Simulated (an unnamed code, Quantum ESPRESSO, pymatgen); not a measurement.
**How much do settings and programs move the PBE cell of BaZrO3?**

A determination of BaZrO3 (Journal of Solid State Chemistry 175 170 2003; from the Crystallography Open Database) has the symmetry Pm-3m by its coordinates and, in the standard setting, a = 4.1913 Å; the temperature isn't stated. No second independent entry passed a screen for date, conditions and known doubts. An edge of 4.192 Å at 300 K is reported in arxiv:cond-mat/0602127. The calculations give a static lattice, without the thermal and zero-point expansion that the measured cell holds, so a cell somewhat smaller than measured can be the better one. Before PBE is judged against this, how far do numerical settings and the program move its result?

Method: plane-wave DFT, scalar-relativistic, without spin-orbit coupling; levels PBE, program as each step says, in the unnamed code.

## Step 1: Starting point

Symmetry: Pm-3m, No. 221, cubic system. Conventional cell: a = 4.191 Å, b = 4.191 Å, c = 4.191 Å, α = 90.00°, β = 90.00°, γ = 90.00°. Nearest to Ba lie 12 O at 2.96 Å. Nearest to Zr lie 6 O at 2.10 Å. O has 2 Zr at 2.10 Å and 4 Ba at 2.96 Å nearest. Farther neighbours and most contacts between anions are not listed.

## Step 2: PBE, the base run

PBE is the base level; it sets the cell against which the other runs are read. The cutoff is 420 eV.

input.yaml

```yaml
crystal:
  lattice:
    - [4.19134, 0.0, 0.0]
    - [0.0, 4.19134, 0.0]
    - [0.0, 0.0, 4.19134]
  atoms:
    - { symbol: Ba, position: [0.0, 0.0, 0.0] }
    - { symbol: Zr, position: [0.5, 0.5, 0.5] }
    - { symbol: O, position: [0.0, 0.5, 0.5] }
    - { symbol: O, position: [0.5, 0.0, 0.5] }
    - { symbol: O, position: [0.5, 0.5, 0.0] }
kpoints:
  mp_grid: { grid: [6, 6, 6] }
scf:
  occupations: { method: fermi_dirac, width: 0.05 }
hamiltonian:
  xc: pbe
  pseudopotentials: { kind: paw, paw: { folder: soft_1 } }
relax:
  f_tol: 0.01
  max_steps: 60
  cell: { stress_tol: 0.02 }
output:
  forces: true
  stress: true
  write_density: true
  write_potential: true
  elf: true
  volumetric_format: npy
```

Run with:

```bash
> dft run input.yaml --threads 4 --pin off --max-ram 10240MiB --backend cpu --events-out ev --progress --plain --runs-dir out
```

Numbers of over 12 decimals in the logs are rounded to 6 here.

The log of the run:

```text
Engine: dft, aarch64-unknown-linux-gnu
Pseudopotentials: kind: paw
Pseudopotential: Ba, paw, valence charge 10, recommended cutoff 420 eV (normal), soft_1/Ba.paw
Pseudopotential: Zr, paw, valence charge 12, recommended cutoff 420 eV (normal), soft_1/Zr.paw
Pseudopotential: O, paw, valence charge 6, recommended cutoff 420 eV (normal), soft_1/O.paw
Functional definition: PBE
  parameter kappa = 0.804
  parameter beta = 0.066725
  exchange = pbe_x(kappa = kappa, mu = beta*pi^2/3)
  correlation = pbe_c(beta = beta)
Crystal: 5 atoms, lattice volume = 73.631 Å³
Basis set: ecut = 420 eV, 1419 PW (Γ), exchange–correlation on 60×60×60 points (8 copies of the dense FFT grid, shifted against one another)
Bands: 25, of which v1, the nominal top of the filled ones, is band 20 counted from 1 (19 counted from 0)
Symmetry: 48 space group operations
Space group: Pm-3m (ITA 221), of the structure as read, at distance tolerance 4.2e-5 Å
k-points: 20 of 216
Non-local potential: Ba, projectors of the file, l = 0: 3, l = 1: 2, l = 2: 2, l = 3: 2
Non-local potential: Zr, projectors of the file, l = 0: 3, l = 1: 2, l = 2: 2, l = 3: 1
Non-local potential: O, projectors of the file, l = 0: 2, l = 1: 2, l = 2: 1
PAW form: soft (Blöchl's): semilocal exchange-correlation on the pseudo side does not see the compensation charge
PAW one-centre angular grid: Ba, 194 points (default); XC on 64 Gauss nodes
PAW one-centre angular grid: Zr, 590 points (default); XC on 64 Gauss nodes
PAW one-centre angular grid: O, 110 points (default); XC on 64 Gauss nodes
Initial density: superposition of atomic densities (chi_scale 0.1, normalization cell, long waves kept (reshape's long-wave potential 0.00 eV rms))
Initial wavefunctions: pseudopotential atomic-orbital guess
Functional: x = pbe(κ = 0.804, μ = 0.219515), c = pbe(β = 0.066725)
SCF iter   1: F=—  HF=-11844.912478 eV  |F-HF|=—  |Δ(HF+E_count)|=         —  Δρ=4.94e-2  dr2=1.27e0  ethr=3.10e-3  ⟨swp⟩=8.4  Hψ=2741  notcnv=0
preconditioner: auto → Resta (q_TF=auto, 2.464 Å⁻¹)  ε∞=3.9  [insulator: Δε(μ)=2.867 eV  Ē_g=15.195 eV  σ=0.050 eV  W_gap=1.00  n_scr=18 (ndim 8)  ℏωp=26.0 eV  f_vac=0.000  D(μ)=0.00/eV (n_scr^D=0)  ε∞_Penn≈3.9]
SCF iter   2: F=—  HF=-11844.837797 eV  |F-HF|=—  |Δ(HF+E_count)|=   7.47e-2  Δρ=2.31e-2  dr2=3.93e-1  ethr=3.10e-3  ⟨swp⟩=2.5  Hψ=947  notcnv=0  defer=19
SCF iter   3: F=—  HF=-11844.856563 eV  |F-HF|=—  |Δ(HF+E_count)|=   1.88e-2  Δρ=1.31e-2  dr2=8.95e-2  ethr=9.82e-4  ⟨swp⟩=2.9  Hψ=904  notcnv=0  defer=19
SCF iter   4: F=—  HF=-11844.865745 eV  |F-HF|=—  |Δ(HF+E_count)|=   9.18e-3  Δρ=2.12e-3  dr2=2.01e-3  ethr=2.24e-4  ⟨swp⟩=2.2  Hψ=903  notcnv=0  defer=19
SCF iter   5: F=—  HF=-11844.868683 eV  |F-HF|=—  |Δ(HF+E_count)|=   2.94e-3  Δρ=2.73e-4  dr2=5.09e-5  ethr=5.03e-6  ⟨swp⟩=2.0  Hψ=809  notcnv=0  defer=19
SCF iter   6: F=—  HF=-11844.868714 eV  |F-HF|=—  |Δ(HF+E_count)|=   3.06e-5  Δρ=5.98e-5  dr2=2.88e-6  ethr=1.27e-7  ⟨swp⟩=2.0  Hψ=887  notcnv=0  defer=19
SCF iter   7: F=—  HF=-11844.868718 eV  |F-HF|=—  |Δ(HF+E_count)|=   3.51e-6  Δρ=1.59e-5  dr2=1.84e-7  ethr=7.21e-9  ⟨swp⟩=2.1  Hψ=813  notcnv=0  defer=19
SCF iter   8: F=-11844.868718 eV  HF=-11844.868718 eV  |F-HF|=2.30e-9  |Δ(HF+E_count)|=   1.29e-7  Δρ=2.57e-6  dr2=3.60e-9  ethr=2.50e-10  ⟨swp⟩=7.8  Hψ=2975  notcnv=0
SCF 1 converged in 8 iterations: F = -11844.868718 eV  dr2 = 3.60e-9
  greatest PAW one-centre occupation: 0.998 electrons in one spin orbital (limit 2), on the Zr atom at site 1 (counted from 0), in its partial waves of l = 0
relax step   1: F+E_penalty+E_count = -11844.86871768 eV  Δ(F+E_penalty+E_count) = +0.000e0 eV  max|allowed force component| = 1.628e-29 eV/Å  Δτ_max = 0.0000 Å  P = +4.047 GPa  Ω = 73.631 Å³  (8 SCF iters, dr2 threshold 1.00e-7 eV, accepted)
[...]
relax step   2: F+E_penalty+E_count = -11844.88118018 eV  Δ(F+E_penalty+E_count) = -1.246e-2 eV  max|allowed force component| = 2.196e-30 eV/Å  Δτ_max = 0.0000 Å  P = -1.853 GPa  Ω = 76.428 Å³  energy of the carried Pulay correction = -5.067e-3 eV  (5 SCF iters, dr2 threshold 5.00e-7 eV, accepted)
[...]
relax step   3: F+E_penalty+E_count = -11844.88825558 eV  Δ(F+E_penalty+E_count) = -7.075e-3 eV  max|allowed force component| = 6.008e-30 eV/Å  Δτ_max = 0.0000 Å  P = -0.073 GPa  Ω = 75.527 Å³  energy of the carried Pulay correction = -3.455e-3 eV  (5 SCF iters, dr2 threshold 5.00e-7 eV, accepted)
[...]
relax step   4: F+E_penalty+E_count = -11844.88832736 eV  Δ(F+E_penalty+E_count) = -7.178e-5 eV  max|allowed force component| = 4.457e-30 eV/Å  Δτ_max = 0.0000 Å  P = -0.001 GPa  Ω = 75.491 Å³  energy of the carried Pulay correction = -3.392e-3 eV  (4 SCF iters, dr2 threshold 1.32e-8 eV, accepted)
[...]
relax step   5: F+E_penalty+E_count = -11844.89246761 eV  Δ(F+E_penalty+E_count) = -4.140e-3 eV  max|allowed force component| = 9.979e-30 eV/Å  Δτ_max = 0.0000 Å  P = +0.093 GPa  Ω = 75.491 Å³  stress off target by 9.34e-2 GPa  SCF on the basis re-selected at this cell (its energy is not comparable with the rows above)  (6 SCF iters)
[...]
relax step   6: F+E_penalty+E_count = -11844.89240016 eV  Δ(F+E_penalty+E_count) = +6.745e-5 eV  max|allowed force component| = 6.705e-30 eV/Å  Δτ_max = 0.0000 Å  P = +0.002 GPa  Ω = 75.537 Å³  energy of the carried Pulay correction = -8.104e-5 eV  (4 SCF iters, dr2 threshold 2.18e-8 eV, accepted)
[...]
relax step   7: F+E_penalty+E_count = -11844.89249541 eV  Δ(F+E_penalty+E_count) = -9.525e-5 eV  max|allowed force component| = 7.862e-30 eV/Å  Δτ_max = 0.0000 Å  P = +0.002 GPa  Ω = 75.537 Å³  stress off target by 2.50e-3 GPa  SCF on the basis re-selected at this cell (its energy is not comparable with the rows above)  (5 SCF iters)
basis re-selected at this cell: Δ(F+E_penalty+E_count) = -9.525e-5 eV, ΔP = +0.001 GPa vs the last step (what re-selecting the basis moved, of the pressure what is left beyond the Pulay correction that the steps carried, after the strain that the cell walked since its last selection, with what the two solves' SCF thresholds leave and, on support functions, any second-order correction that the steps lacked; it is no m [...]
SCF converged after 5 iterations
Free energy (F): -11844.892495 eV
Harris-Foulkes:  -11844.892495 eV  (|F-HF|=1.46e-11)
Internal energy: -11844.892495 eV  (E = F + TS)
E sigma→0 (E₀):  -11844.892495 eV
Fermi energy:    11.100500 eV
--- Per-component energies (eV) ---
  E_band       = -106.060379
  E_kinetic    = 982.739800
  E_local      = -1965.952688  (includes V_loc(G=0)·N_el)
  E_nonlocal   = 321.505253
  E_hartree    = 704.691334
  E_xc         = -571.109546
  E_vxc        = -589.396900  (∫ρ·V_xc dr)
  E_paw        = -8645.847279  (= ΣΔE_a)
  E_vpaw       = -264.340851  (= ΣTr[D̂ρ^β])
  E_aug_tail   = 0.002291  (compensation charges beyond the density's cutoff)
  E_ewald      = -2670.921660
  E_smearing   = -0.000000  (= −TS)
  E_closure    = -0.000000  (closes the sum)
  Σ components = -11844.892495   (vs F -11844.892495, Δ=0.00e0)
--- Forces (eV/Å), atoms counted from 1 ---
  atom   1  Ba    -0.00000000    -0.00000000     0.00000000
  atom   2  Zr    -0.00000000     0.00000000    -0.00000000
  atom   3  O      0.00000000    -0.00000000     0.00000000
  atom   4  O      0.00000000     0.00000000     0.00000000
  atom   5  O     -0.00000000    -0.00000000     0.00000000
  max |Σ_I F_I| component: 7.76e-30 eV/Å
--- Stress (GPa, compression-positive) ---
        0.002496      -0.000000       0.000000
       -0.000000       0.002496      -0.000000
        0.000000      -0.000000       0.002496
  P = ⅓ Tr σ = 0.0025 GPa (0.025 kbar)
--- Band table (eV; the first three rows and the last of 20) ---
  k-point 0: bands = [... 16 lower, 8.5202, 9.2594, 9.2594, 9.2594, 12.6658, 12.6658, 12.6658, 14.1931, ... 1 higher]
  k-point 1: bands = [... 16 lower, 8.3474, 8.6403, 9.1717, 9.1717, 12.7435, 13.2392, 13.2392, 14.5916, ... 1 higher]
  k-point 2: bands = [... 16 lower, 7.9765, 8.0435, 9.0611, 9.0611, 12.9167, 14.3874, 14.3874, 15.4268, ... 1 higher]
  k-point 19: bands = [... 16 lower, 7.0025, 9.4791, 9.4791, 9.4791, 15.4483, 15.4483, 15.4483, 16.2624, ... 1 higher]
--- Relaxed structure (5 steps of the walk, 5 accepted, 2 SCFs on fresh bases) ---
  F+E_penalty+E_count = -11844.89249541 eV   max|allowed force component| = 7.862e-30 eV/Å   (the final SCF, on the basis selected at the relaxed cell)
  cell:  # Å, volume = 75.5371 Å³
    - [4.227206, 0, 0]
    - [0, 4.227206, 0.0]
    - [0, 0.0, 4.227206]
  atoms:
    - { symbol: Ba, position: [0, 0, 0] }
    - { symbol: Zr, position: [0.5, 0.5, 0.5] }
    - { symbol: O, position: [0, 0.5, 0.5] }
    - { symbol: O, position: [0.5, 0, 0.5] }
    - { symbol: O, position: [0.5, 0.5, 0] }
```

Run time: 4.6 s. Hardware: 4 threads of Arm Neoverse V2, shared host; peak memory 0.39 GiB.

The steps of the relaxation:

| step | energy less that of the first step (eV) | largest force component (eV/Å) | pressure (GPa) | volume (Å³) |
| --- | --- | --- | --- | --- |
| 1 | 0.0000 | 0.0000 | 4.05 | 73.63 |
| 2 | -0.0125 | 0.0000 | -1.85 | 76.43 |
| 3 | -0.0195 | 0.0000 | -0.07 | 75.53 |
| 4 | -0.0196 | 0.0000 | 0.00 | 75.49 |
| 5* | -0.0238 | 0.0000 | 0.09 | 75.49 |
| 6 | -0.0237 | 0.0000 | 0.00 | 75.54 |
| 7* | -0.0238 | 0.0000 | 0.00 | 75.54 |

Relaxation steps marked * repeat the geometry before them on a plane-wave basis chosen anew for their cell, so energy and pressure can jump there.

Forces are held to the 48 operations that the run works with; a distortion that breaks them can't arise in this run.

| conventional cell, symmetrised | before | after | change |
| --- | --- | --- | --- |
| a (Å) | 4.191 | 4.227 | +0.9 % |
| b (Å) | 4.191 | 4.227 | +0.9 % |
| c (Å) | 4.191 | 4.227 | +0.9 % |
| volume (Å³/atom) | 14.73 | 15.11 | +2.6 % |

The relaxed structure:

```xyz
5
Lattice="4.2272 0.0000 0.0000 0.0000 4.2272 0.0000 0.0000 0.0000 4.2272" Properties=species:S:1:pos:R:3 pbc="T T T"
Ba    0.0000    0.0000    0.0000
Zr    2.1136    2.1136    2.1136
O     0.0000    2.1136    2.1136
O     2.1136    0.0000    2.1136
O     2.1136    2.1136    0.0000
```

Conventional cell: a = 4.2272 Å (+0.86 %); volume 15.107 Å³ an atom.

PBE: volume error +2.6 %.

## Step 3: PBE, k-mesh 4×4×4

This run takes the base input with another k-mesh, to see whether the cell has converged in Brillouin-zone sampling.

input.yaml, as its differences from that of step 2:

```diff
@@ -12,3 +12,3 @@
 kpoints:
-  mp_grid: { grid: [6, 6, 6] }
+  mp_grid: { grid: [4, 4, 4] }
 scf:
@@ -25,5 +25 @@
   stress: true
-  write_density: true
-  write_potential: true
-  elf: true
-  volumetric_format: npy
```

The log of the run:

```text
[...]
Crystal: 5 atoms, lattice volume = 73.631 Å³
Basis set: ecut = 420 eV, 1419 PW (Γ), exchange–correlation on 60×60×60 points (8 copies of the dense FFT grid, shifted against one another)
Bands: 25, of which v1, the nominal top of the filled ones, is band 20 counted from 1 (19 counted from 0)
Symmetry: 48 space group operations
[...]
k-points: 10 of 64
[...]
P = ⅓ Tr σ = 0.0024 GPa (0.024 kbar)
--- Relaxed structure (5 steps of the walk, 5 accepted, 2 SCFs on fresh bases) ---
[...]
cell:  # Å, volume = 75.5475 Å³
    - [4.227401, 0, 0]
    - [0, 4.227401, 0.0]
    - [0, 0.0, 4.227401]
  atoms:
    - { symbol: Ba, position: [0, 0, 0] }
    - { symbol: Zr, position: [0.5, 0.5, 0.5] }
    - { symbol: O, position: [0, 0.5, 0.5] }
    - { symbol: O, position: [0.5, 0, 0.5] }
    - { symbol: O, position: [0.5, 0.5, 0] }
[key lines of the parts left out:]
SCF converged after 6 iterations
Free energy (F): -11844.882813 eV
Fermi energy:    11.092640 eV
```

Wall time 2.4 s (4 threads); peak memory 0.37 GiB; 7.7 s of CPU time.

Conventional cell: a = 4.2274 Å (+0.86 %); volume 15.110 Å³ an atom.

PBE, k-mesh 4×4×4: volume error +2.6 %, against +2.6 % for PBE; the edges move by 0.00 % at most.

## Step 4: PBE, cutoff 600 eV

This run takes the base input with another plane-wave cutoff. Stress converges more slowly with the basis than energy does, so cells feel a low cutoff first.

input.yaml, as its differences from that of step 3:

```diff
@@ -12,3 +12,3 @@
 kpoints:
-  mp_grid: { grid: [4, 4, 4] }
+  mp_grid: { grid: [6, 6, 6] }
 scf:
@@ -25 +25,3 @@
   stress: true
+basis:
+  ecutwfc: 600
```

The log of the run:

```text
[...]
Crystal: 5 atoms, lattice volume = 73.631 Å³
Basis set: ecut = 600 eV, 2517 PW (Γ), exchange–correlation on 72×72×72 points (8 copies of the dense FFT grid, shifted against one another)
Bands: 25, of which v1, the nominal top of the filled ones, is band 20 counted from 1 (19 counted from 0)
Symmetry: 48 space group operations
[...]
k-points: 20 of 216
[...]
P = ⅓ Tr σ = 0.0024 GPa (0.024 kbar)
--- Relaxed structure (4 steps of the walk, 4 accepted, 1 SCFs on fresh bases) ---
[...]
cell:  # Å, volume = 75.5308 Å³
    - [4.227088, 0, 0]
    - [0, 4.227088, 0]
    - [0, 0, 4.227088]
  atoms:
    - { symbol: Ba, position: [0, 0, 0] }
    - { symbol: Zr, position: [0.5, 0.5, 0.5] }
    - { symbol: O, position: [0, 0.5, 0.5] }
    - { symbol: O, position: [0.5, 0, 0.5] }
    - { symbol: O, position: [0.5, 0.5, 0] }
[key lines of the parts left out:]
SCF converged after 6 iterations
Free energy (F): -11844.903383 eV
Fermi energy:    11.101448 eV
```

Run time: 3.9 s. Hardware: 4 threads; peak memory 0.47 GiB.

Conventional cell: a = 4.2271 Å (+0.85 %); volume 15.106 Å³ an atom.

PBE, cutoff 600 eV: volume error +2.6 %, against +2.6 % for PBE; the edges move by 0.00 % at most.

[end of part 1 of 2]

[Logs are printed without paths, hosts, clocks, repeated set-up lines and the standing remarks that a program may print on its own settings, such as how far it seeks lower states.]

[Hosts, paths, dates, database ids (printed as entryN), source tags and the programs' standing remarks are cut or masked in the printed files.]

[Quantum ESPRESSO's closing line is left out.]

[This study's Quantum ESPRESSO runs used version 7.5.]
